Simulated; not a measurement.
# CaMn2P2: how far a computed U hangs on its recipe

Aim: a Hubbard U for Mn in CaMn2P2 from linear response, and how it converges.

Method: functionals named at each step; plane waves, collinear spin, no spin–orbit coupling.

In doubt: warnings of the run leave room for a lower electronic state (step 4), so energies may not be the lowest and differences between runs may mislead.

## 1. Set-up

Symmetry: P-3m1, No. 164, trigonal system. Conventional cell: a = 3.795 Å, b = 3.795 Å, c = 6.782 Å, α = 90.00°, β = 90.00°, γ = 120.00°. Nearest to Ca lie 6 P at 2.91 Å. Nearest to Mn lie 4 P at 2.27 to 2.30 Å. P has 4 Mn at 2.27 to 2.30 Å and 3 Ca at 2.91 Å nearest. Farther neighbours are not listed.

The cell comes from a database of computed structures, and need not be the one that the compound takes in experiment.

## 2. The magnetic state

The response depends on the magnetic state, so a state is chosen first.

2 starts were run under PBE; the lowest per atom is taken, and its run is shown. Energies are taken at zero occupation width.

Contents of input.yaml:

```yaml
crystal:
  lattice:
    - [3.794554727, 0.0, 0.0]
    - [-1.897277364, 3.28618079, 0.0]
    - [0.0, 0.0, 6.781744]
  atoms:
    - { symbol: Ca, position: [0.0, 0.0, 0.0] }
    - { symbol: Mn, position: [0.333333333, 0.666666667, 0.61665], spin: 3.5 }
    - { symbol: Mn, position: [0.666666667, 0.333333333, 0.38335], spin: 3.5 }
    - { symbol: P, position: [0.666666667, 0.333333333, 0.718005] }
    - { symbol: P, position: [0.333333333, 0.666666667, 0.281995] }
magnetization:
  spin_polarized: true
kpoints:
  mp_grid: { grid: [9, 9, 5] }
hamiltonian:
  xc: pbe
scf:
  occupations: { method: fermi_dirac, width: 0.09 }
output:
  eigenvalues: true
```

Launch:

```
$ dft run input.yaml --threads 4 --pin off --max-ram 8192MiB --backend cpu --events-out ev --progress --plain --runs-dir out
```

Numbers of over 12 decimals in the logs are rounded to 6 here.

The log of the run:

```text
Engine: dft, aarch64-unknown-linux-gnu
Pseudopotentials: kind: paw
Pseudopotential: Ca, paw, valence charge 10, recommended cutoff 420 eV (normal), Ca.paw
Pseudopotential: Mn, paw, valence charge 15, recommended cutoff 420 eV (normal), Mn.paw
Pseudopotential: P, paw, valence charge 5, recommended cutoff 420 eV (normal), P.paw
Functional definition: PBE
  parameter kappa = 0.804
  parameter beta = 0.066725
  exchange = pbe_x(kappa = kappa, mu = beta*pi^2/3)
  correlation = pbe_c(beta = beta)
Crystal: 5 atoms, lattice volume = 84.566 Å³
Basis set: ecut = 420 eV, 1643 PW (Γ)
Bands: 35, of which v1, the nominal top of the filled ones, is band 25 counted from 1 (24 counted from 0)
Symmetry: 12 space group operations
Space group: P-3m1 (ITA 164), of the structure as read, at distance tolerance 4.4e-5 Å
Magnetic group: BNS 164.85 (UNI 1315), of the structure as read, at distance tolerance 4.4e-5 Å
k-points: 50 of 405
Non-local potential: Ca, projectors of the file, l = 0: 3, l = 1: 2, l = 2: 2
Non-local potential: Mn, projectors of the file, l = 0: 3, l = 1: 2, l = 2: 3, l = 3: 1
Non-local potential: P, projectors of the file, l = 0: 2, l = 1: 2, l = 2: 2
PAW form: soft (Blöchl's): semilocal exchange-correlation on the pseudo side does not see the compensation charge
PAW one-centre angular grid: Ca, 110 points (default); XC on 64 Gauss nodes
PAW one-centre angular grid: Mn, 590 points (default); XC on 64 Gauss nodes
PAW one-centre angular grid: P, 110 points (default); XC on 64 Gauss nodes
[...]
SCF 1 converged in 14 iterations: F = -11129.427360 eV  dr2 = 7.92e-9
[...]
SCF converged after 14 iterations
Magnetization: 3.8815 μB (26.9408 up, 23.0592 down)
Absolute magnetization: 4.4021 μB (∫|ρ↑−ρ↓|, with the PAW one-centre terms)
Spin contamination: 0.1340 ħ² per cell (⟨S²⟩ above its minimum at these occupations)
Per-site moments (μB) at R_I (Å): [(-0.00231364, 1.199580), (1.866139, 0.936187122057), (1.866139, 0.936187), (-0.077940, 0.936187), (-0.077940, 0.936187122057)]
Free energy (F): -11129.427360 eV
Harris-Foulkes:  -11129.427360 eV  (|F-HF|=7.27e-9)
Internal energy: -11129.338651 eV  (E = F + TS)
E sigma→0 (E₀):  -11129.383005 eV
Entropy (-TS):   -0.088710 eV (-17.742 meV/atom)
Fermi energy:    11.076558 eV
--- Per-component energies (eV) ---
  E_band       = -646.481484
  E_kinetic    = 1038.741257
  E_local      = -6185.089185  (includes V_loc(G=0)·N_el)
  E_nonlocal   = 613.558387
  E_hartree    = 2576.810106
  E_xc         = -491.730970
  E_vxc        = -589.326382  (∫ρ·V_xc dr)
  E_paw        = -4597.592250  (= ΣΔE_a)
  E_vpaw       = -677.977770  (= ΣTr[D̂ρ^β])
  E_aug_tail   = -0.000020  (compensation charges beyond the density's cutoff)
  E_ewald      = -4084.035975
  E_smearing   = -0.088710  (= −TS)
  E_closure    = -0.000000  (closes the sum)
  Σ components = -11129.427360   (vs F -11129.427360, Δ=0.00e0)
--- Band table (eV; the first three rows and the last of 100) ---
  k-point 0 ↑: bands = [... 21 lower, 9.1394, 9.8316, 10.3119, 10.3119, 12.4691, 12.4691, 13.0842, 13.4737, ... 6 higher]
  k-point 1 ↑: bands = [... 21 lower, 9.1705, 9.8287, 10.2825, 10.2825, 12.2753, 12.5012, 12.5012, 13.5786, ... 6 higher]
  k-point 2 ↑: bands = [... 21 lower, 9.2232, 9.8289, 10.2337, 10.2337, 11.6601, 12.5728, 12.5728, 13.2697, ... 6 higher]
  k-point 49 ↓: bands = [... 21 lower, 10.2996, 10.7051, 10.7051, 11.3864, 12.0082, 12.0082, 12.7355, 12.7355, ... 6 higher]
```

Wall time 7.6 s (4 threads of Arm Neoverse V1, shared host); peak memory 0.54 GiB.

```csv
start,atoms,final state,energy (meV an atom)
parallel ++,5,ferromagnetic,0.0
"compensated q=(0,1/2,1/2) +−−+",10,antiferromagnetic,15.2
```

Spin moment in the sphere by atom:

```csv
atom,spin moment in the sphere (μB)
Ca1,0.00
Mn2,1.87
Mn3,1.87
P4,-0.08
P5,-0.08
```

Spin density of the compensated q=(0,1/2,1/2) +−−+ start:

Spin density in the bc plane at fractional x = 0.333, with atoms of Mn and P within 0.2 Å of it.

Values in e/Å³, 11 rows by 16 columns, each cell a mean:
```
 0.0  0.0  0.0  0.0  0.0  0.0  0.0  0.0  0.0  0.0  0.0  0.0  0.0  0.0  0.0  0.0
 0.0  0.0  0.0  0.0  0.0  0.0  0.0  0.0  0.0  0.0  0.0  0.0  0.0  0.0  0.0  0.0
 0.1  0.0  0.0  0.0  0.0  0.0 -0.1 -0.1 -0.1  0.0  0.0  0.0  0.0  0.0  0.1  0.1
 1.7  0.6  0.1  0.0  0.0  0.0 -0.1 -0.9 -1.7 -0.6 -0.1  0.0  0.0  0.0  0.1  0.9
 2.1  1.5  0.2  0.0  0.0  0.0 -0.1 -0.5 -2.1 -1.5 -0.2  0.0  0.0  0.0  0.1  0.5
 0.1  0.2  0.1  0.0  0.0  0.0  0.0  0.0 -0.1 -0.2 -0.1  0.0  0.0  0.0  0.0  0.0
 0.0  0.0  0.0  0.0  0.0  0.0  0.1  0.0  0.0  0.0  0.0  0.0  0.0  0.0 -0.1  0.0
 0.0  0.0  0.0  0.0  0.0  0.0  0.0  0.0  0.0  0.0  0.0  0.0  0.0  0.0  0.0  0.0
 0.0  0.0  0.0  0.0  0.0  0.0  0.0  0.0  0.0  0.0  0.0  0.0  0.0  0.0  0.0  0.0
 0.0  0.0  0.0  0.0  0.0  0.0  0.0  0.0  0.0  0.0  0.0  0.0  0.0  0.0  0.0  0.0
 0.0  0.0  0.0  0.0  0.0  0.0  0.0  0.0  0.0  0.0  0.0  0.0  0.0  0.0  0.0  0.0
```
Columns run along b (7.6 Å), rows up along c (7.8 Å). Atoms in or near the plane, at fractional coordinates: Mn at (0.03, 0.62), Mn at (0.53, 0.62), P at (0.19, 0.28), P at (0.69, 0.28).

## 3. PBE

A run without U, to see what the plain functional makes of this start.

Contents of input.yaml:

```yaml
crystal:
  lattice:
    - [3.794554727, 0.0, 0.0]
    - [-1.897277364, 3.28618079, 0.0]
    - [0.0, 0.0, 6.781744]
  atoms:
    - { symbol: Ca, position: [0.0, 0.0, 0.0] }
    - { symbol: Mn, position: [0.333333333, 0.666666667, 0.61665], spin: 2.1 }
    - { symbol: Mn, position: [0.666666667, 0.333333333, 0.38335], spin: 2.1 }
    - { symbol: P, position: [0.666666667, 0.333333333, 0.718005] }
    - { symbol: P, position: [0.333333333, 0.666666667, 0.281995] }
magnetization:
  spin_polarized: true
kpoints:
  mp_grid: { grid: [10, 10, 5] }
hamiltonian:
  xc: pbe
scf:
  occupations: { method: fermi_dirac, width: 0.1 }
output:
  eigenvalues: true
```

The log of the run:

```text
[...]
Crystal: 5 atoms, lattice volume = 84.566 Å³
Basis set: ecut = 420 eV, 1643 PW (Γ)
Bands: 33, of which v1, the nominal top of the filled ones, is band 25 counted from 1 (24 counted from 0)
Symmetry: 12 space group operations
[...]
k-points: 58 of 500
[...]
Starting moments: Σ|m| = 4.2 μB on 2 of 5 sites
[...]
SCF iter   1: F=—  HF=-11130.285994 eV  |F-HF|=—  |Δ(HF+E_count)|=         —  Δρ=5.03e-2 (↑5.03e-2 ↓3.29e-2)  dr2=1.10e1  dr2_m=1.97e-1  M=3.390 μB ∫|m|=3.729 μB  β_m=0.30  ethr=3.10e-3  ⟨swp⟩=8.4  Hψ=19335  notcnv=0
[...]
SCF iter  14: F=-11129.438218 eV  HF=-11129.438218 eV  |F-HF|=9.70e-10  |Δ(HF+E_count)|=  2.60e-10  Δρ=5.10e-7 (↑4.10e-7 ↓5.10e-7)  dr2=1.10e-9  dr2_m=5.07e-12  M=3.878 μB ∫|m|=4.391 μB  ethr=7.98e-12  ⟨swp⟩=3.6  Hψ=15270  notcnv=0
SCF 1 converged in 14 iterations: F = -11129.438218 eV  dr2 = 1.10e-9
[...]
SCF converged after 14 iterations
Magnetization: 3.8777 μB (26.9388 up, 23.0612 down)
Absolute magnetization: 4.3931 μB (∫|ρ↑−ρ↓|, with the PAW one-centre terms)
[...]
Per-site moments (μB) at R_I (Å): [(-0.00196748, 1.199580), (1.862722, 0.936187122057), (1.862722, 0.936187), (-0.077555, 0.936187), (-0.077555, 0.936187122057)]
Free energy (F): -11129.438218 eV
[...]
Internal energy: -11129.328822 eV  (E = F + TS)
E sigma→0 (E₀):  -11129.383520 eV
Entropy (-TS):   -0.109396 eV (-21.879 meV/atom)
Fermi energy:    11.074409 eV
[...]
--- Band table (eV; the first three rows and the last of 116) ---
  k-point 0 ↑: bands = [... 21 lower, 9.1401, 9.8333, 10.3139, 10.3139, 12.4691, 12.4691, 13.0838, 13.4744, ... 4 higher]
  k-point 1 ↑: bands = [... 21 lower, 9.1712, 9.8304, 10.2845, 10.2845, 12.2755, 12.5011, 12.5011, 13.5785, ... 4 higher]
  k-point 2 ↑: bands = [... 21 lower, 9.2238, 9.8306, 10.2357, 10.2357, 11.6606, 12.5725, 12.5725, 13.2698, ... 4 higher]
  k-point 57 ↓: bands = [... 21 lower, 10.3038, 10.5896, 10.8130, 11.4144, 11.9624, 12.0414, 12.6786, 12.8168, ... 4 higher]
```

Run time: 7.8 s. Hardware: 4 threads; peak memory 0.55 GiB.

This step gave:

```yaml
magnetization: 3.878 μB
final_state: ferromagnetic
largest_moment: 1.863 μB
```

## 4. PBE, one cell

The cheapest recipe shifts the site in the one cell.

input.yaml: that of step 3 with these lines changed.

```diff
@@ -14,5 +14,8 @@
 kpoints:
-  mp_grid: { grid: [10, 10, 5] }
+  mp_grid: { grid: [8, 8, 4] }
 hamiltonian:
   xc: pbe
+  hubbard:
+    sites: [{ species: Mn, l: d, u_eff: linear-response }]
+    projectors: ortho-atomic
 scf:
```

The log of the run:

```text
[...]
davidson cushion auto → off  (block headroom 5 ≥ Hubbard manifold empty extent 5; pin scf.eigensolver.cushion to override)
LR-U cycle 1: input U_eff = [0.000, 0.000] eV
Crystal: 5 atoms, lattice volume = 84.566 Å³
Basis set: ecut = 420 eV, 1643 PW (Γ)
Bands: 33, of which v1, the nominal top of the filled ones, is band 25 counted from 1 (24 counted from 0)
Symmetry: 12 space group operations
[...]
k-points: 35 of 256
[...]
Starting moments: Σ|m| = 4.2 μB on 2 of 5 sites
[...]
iter 1 solved again at ethr=5.08e-3 eV; its pass at ethr=1.00e-1 eV (dr2=2.54e0 eV) is discarded
[...]
SCF iter   6: F=—  HF=-11129.426222 eV  |F-HF|=—  |Δ(HF+E_count)|=   5.09e-3  Δρ=1.44e-3 (↑1.31e-3 ↓1.44e-3)  dr2=3.41e-3  dr2_m=1.31e-4  M=3.799 μB ∫|m|=4.304 μB  β_m=0.30  ethr=2.92e-5  ⟨swp⟩=3.9  Hψ=5679  notcnv=0  defer=14
[...]
spin-set hold released at iteration 6 (site moments contracting): the magnetisation degrees of freedom join the quasi-Newton model from the next iteration; the mixer history was flushed
SCF iter   7: F=—  HF=-11129.431217 eV  |F-HF|=—  |Δ(HF+E_count)|=   5.00e-3  Δρ=1.12e-3 (↑1.01e-3 ↓1.12e-3)  dr2=1.80e-3  dr2_m=2.50e-4  M=3.810 μB ∫|m|=4.314 μB  β_m=0.65  ethr=6.83e-6  ⟨swp⟩=2.9  Hψ=4349  notcnv=0  defer=14
[...]
SCF iter  12: F=—  HF=-11129.437822 eV  |F-HF|=—  |Δ(HF+E_count)|=   4.01e-6  Δρ=5.52e-5 (↑2.48e-5 ↓5.52e-5)  dr2=6.12e-6  dr2_m=2.49e-7  M=3.875 μB ∫|m|=4.382 μB  β_m=0.84  ethr=1.40e-8  ⟨swp⟩=4.2  Hψ=9069  notcnv=0  defer=2
eigensolver tolerance schedule: the retry pair's looser diagonalisation over-reported the residual by 0.14 of it (diagonalisation noise at 0.16 of the residual, at the tolerance the schedule requests for it); recorded, not acted on — ethr = c·dr2/N_el stays at c = 1.0e-1
SCF iter  13: F=—  HF=-11129.437822 eV  |F-HF|=—  |Δ(HF+E_count)|=   4.17e-7  Δρ=1.21e-5 (↑1.21e-5 ↓4.38e-6)  dr2=2.10e-7  dr2_m=2.24e-8  M=3.876 μB ∫|m|=4.383 μB  β_m=0.92  ethr=1.22e-8  ⟨swp⟩=3.8  Hψ=4653  notcnv=0  defer=2
[...]
SCF iter  18: F=-11129.437822 eV  HF=-11129.437822 eV  |F-HF|=1.82e-12  |Δ(HF+E_count)|=  1.82e-12  Δρ=6.28e-8 (↑6.28e-8 ↓2.77e-8)  dr2=5.09e-12  dr2_m=8.47e-13  M=3.876 μB ∫|m|=4.383 μB  ethr=1.00e-12  ⟨swp⟩=2.0  Hψ=4190  notcnv=0
SCF 1 converged in 18 iterations: F = -11129.437822 eV  dr2 = 5.09e-12
[...]
Symmetry: 6 space group operations
k-points: 35 of 256 (time reversal used)
[...]
Starting moments: Σ|m| = 4.2 μB on 2 of 5 sites; this step starts from the density that it was given
[...]
SCF 2 converged in 16 iterations: F = -11129.362022 eV  dr2 = 6.03e-13
LR-U cycle 1: largest |computed − input| of the U and V asked for = 3.7606 eV
LR-U result after 1 cycle(s), on one cell, whose images are shifted too, at d_alpha = 0.0125 eV:
  orbit [1, 2]: n₀ = 6.0653, χ₀ = -1.1320 eV⁻¹, χ = -0.2161 eV⁻¹, U = 3.761 eV (written back: yes)
Signs of the perturbation — each orbit's converged response is one sign's alone; on orbit [1, 2], the minus sign is not solved: the plus sign's trace and free energy read its response alike
[...]
iteration 101: the SCF's residuals had fallen too slowly under its mixing. It goes on by minimising its free energy, and can end on another state than longer mixing would; under `scf.algorithm: density_mixing` no SCF does so, but by `scf.convergence.dm_fallback`
[...]
SCF 3 converged in 108 iterations: F = -11124.078932 eV  dr2 = 1.09e-8
[...]
SCF converged after 108 iterations
Magnetization: 8.5275 μB (29.2637 up, 20.7363 down)
Absolute magnetization: 8.8786 μB (∫|ρ↑−ρ↓|, with the PAW one-centre terms)
[...]
Per-site moments (μB) at R_I (Å): [(0.091281, 1.199580), (3.674464, 0.936187122057), (3.674464, 0.936187), (-0.052320, 0.936187), (-0.052320, 0.936187122057)]
Free energy (F): -11124.078932 eV
[...]
Internal energy: -11124.002173 eV  (E = F + TS)
E sigma→0 (E₀):  -11124.040552 eV
Entropy (-TS):   -0.076759 eV (-15.352 meV/atom)
Fermi energy:    11.709701 eV
[...]
--- Band table (eV; the first three rows and the last of 70) ---
  k-point 0 ↑: bands = [... 21 lower, 6.5984, 7.2178, 7.3158, 7.3158, 11.7545, 11.7545, 12.9590, 13.0903, ... 4 higher]
  k-point 1 ↑: bands = [... 21 lower, 6.6181, 7.2885, 7.2992, 7.2992, 11.5771, 11.8941, 11.8941, 12.9105, ... 4 higher]
  k-point 2 ↑: bands = [... 21 lower, 6.8083, 7.2823, 7.2823, 7.4857, 10.8489, 12.2350, 12.2350, 12.3840, ... 4 higher]
  k-point 34 ↓: bands = [... 21 lower, 12.0679, 12.1114, 12.3904, 12.8976, 13.5734, 13.6761, 14.5335, 14.6680, ... 4 higher]
Occupation matrices written to <dir>
```

Elapsed: 77 s, on 4 threads; peak memory 0.8 GiB; 4.9 min of CPU time.

The response of each shell:

```csv
site,electrons,χ₀ (1/eV),χ (1/eV),U (eV)
Mn2 and 1 alike,6.065,-1.132,-0.2161,3.76
```

For Mn2 the on-site elements alone give 1/χ₀ − 1/χ = 3.74 eV, the inverses of the full matrices 3.71 eV, and the program reports 3.76 eV, after an interpolation towards a dense mesh that it makes on unshifted meshes and on single cells of several shells. The state, moments and gap printed next belong to the closing SCF at this U.

This step gave:

* magnetization: 8.527 μB
* final state: ferromagnetic
* largest moment: 3.674 μB

U on Mn is 3.76 eV. All images of the site are shifted together here, so the value is not converged.

## 5. PBE, q-mesh 2×2×1

A mesh of wavevectors stands for a supercell in which the shifted site is farther from its images.

input.yaml: that of step 4 with these lines changed.

```diff
@@ -20,2 +20,3 @@
     projectors: ortho-atomic
+    lr: { qmesh: [2, 2, 1] }
 scf:
```

The log of the run:

```text
[...]
LR-U cycle 1: input U_eff = [0.000, 0.000] eV
Crystal: 5 atoms, lattice volume = 84.566 Å³
Basis set: ecut = 420 eV, 1643 PW (Γ)
Bands: 33, of which v1, the nominal top of the filled ones, is band 25 counted from 1 (24 counted from 0)
Symmetry: 12 space group operations
[...]
k-points: 35 of 256
[...]
Starting moments: Σ|m| = 4.2 μB on 2 of 5 sites
[...]
SCF iter  18: F=-11129.437822 eV  HF=-11129.437822 eV  |F-HF|=1.82e-12  |Δ(HF+E_count)|=  1.82e-12  Δρ=6.28e-8 (↑6.28e-8 ↓2.77e-8)  dr2=5.09e-12  dr2_m=8.47e-13  M=3.876 μB ∫|m|=4.383 μB  ethr=1.00e-12  ⟨swp⟩=2.0  Hψ=4190  notcnv=0
SCF 1 converged in 18 iterations: F = -11129.437822 eV  dr2 = 5.09e-12
[...]
LR-U reference ψ shed before the perturbed-orbit SCFs — 0.06 GiB of wavefunction and exchange-operator storage released
NSCF: frozen V_eff on 35 k-points
[...]
DFPT response loops at q = (0, -0.5, 0) (fractional): preconditioner auto → Kerker (q_TF=auto, 2.500 Å⁻¹) (partly filled bands, converged f_vac=0.000); β = 1.00, the filter's whole step (`scf.mixing.beta` (0.30) is not read by the response loops under this deck's `scf.mixing.preconditioner`; to damp them name `kerker` or `kerker_dos`, under which they read `scf.mixing.beta`, and type it under 1.00, their step now; both keys bind the ground state too); Broyden in place of MSR1
[...]
LR-U cycle 1: largest |computed − input| of the U and V asked for = 4.1109 eV
LR-U result after 1 cycle(s), on the 2×2×1 q mesh at shift [0, 0, 0]:
[...]
q = [0.0000, 0.0000, 0.0000], weight 0.2500: sites [1] shifted on 35 pairs of k-points with 33 bands, 11 passes, the loops' stops and last bands leave some 5.9e-5 eV⁻¹ in χ
[...]
SCF 2 converged in 37 iterations: F = -11123.808116 eV  dr2 = 3.82e-9
[...]
SCF converged after 37 iterations
an eigenvalue changed by more than its tolerance at an iteration that met the thresholds in force, so the SCF went on 1 time: the last check found none over its tolerance
Magnetization: 8.6846 μB (29.3423 up, 20.6577 down)
Absolute magnetization: 9.0208 μB (∫|ρ↑−ρ↓|, with the PAW one-centre terms)
[...]
Per-site moments (μB) at R_I (Å): [(0.093975, 1.199580), (3.732562, 0.936187122057), (3.732562, 0.936187), (-0.048890, 0.936187), (-0.048890, 0.936187122057)]
Free energy (F): -11123.808116 eV
[...]
Internal energy: -11123.741598 eV  (E = F + TS)
E sigma→0 (E₀):  -11123.774857 eV
Entropy (-TS):   -0.066518 eV (-13.304 meV/atom)
Fermi energy:    11.728871 eV
[...]
--- Band table (eV; the first three rows and the last of 70) ---
  k-point 0 ↑: bands = [... 21 lower, 6.3720, 7.0107, 7.0705, 7.0705, 11.7142, 11.7142, 12.9295, 13.1000, ... 4 higher]
  k-point 1 ↑: bands = [... 21 lower, 6.3900, 7.0548, 7.0548, 7.1301, 11.5498, 11.8570, 11.8570, 12.8791, ... 4 higher]
  k-point 2 ↑: bands = [... 21 lower, 6.6277, 7.0388, 7.0388, 7.4233, 10.8062, 12.2156, 12.2156, 12.3360, ... 4 higher]
  k-point 34 ↓: bands = [... 21 lower, 12.1861, 12.2036, 12.5309, 12.9985, 13.6882, 13.7970, 14.6376, 14.7771, ... 4 higher]
Occupation matrices written to <dir>
```

Run time: 79 s. Hardware: 4 threads; peak memory 1.1 GiB.

The response of each shell:

```csv
site,electrons,χ₀ (1/eV),χ (1/eV),U (eV)
Mn2 and 1 alike,6.065,-1.484,-0.2118,4.11
```

For Mn2 the on-site elements alone give 1/χ₀ − 1/χ = 4.05 eV, the inverses of the full matrices 4.04 eV, and the program reports 4.11 eV, after an interpolation towards a dense mesh that it makes on unshifted meshes and on single cells of several shells. The state, moments and gap printed next belong to the closing SCF at this U.

Numbers from this step:

```
magnetization  : 8.685 μB
final state    : ferromagnetic
largest moment : 3.733 μB
```

U on Mn is 4.11 eV here against 3.76 eV (+9 %) in the run that differs in the way the response is sampled alone (PBE, one cell), at 1.0 times its CPU time.

[end of part 1 of 2]

[Logs and program files are shortened in this print: banners, set-up blocks, solver, clock and traceback lines can be left out without a mark of their own.]

[Logs are printed without paths, hosts, clocks, repeated set-up lines and the standing remarks that a program may print on its own settings, such as how far it seeks lower states.]

[Hosts, paths, dates, database ids (printed as entryN), source tags and the programs' standing remarks are cut or masked in the printed files.]

[Where a cell is said to come from a database of computed structures, the database is the Materials Project.]
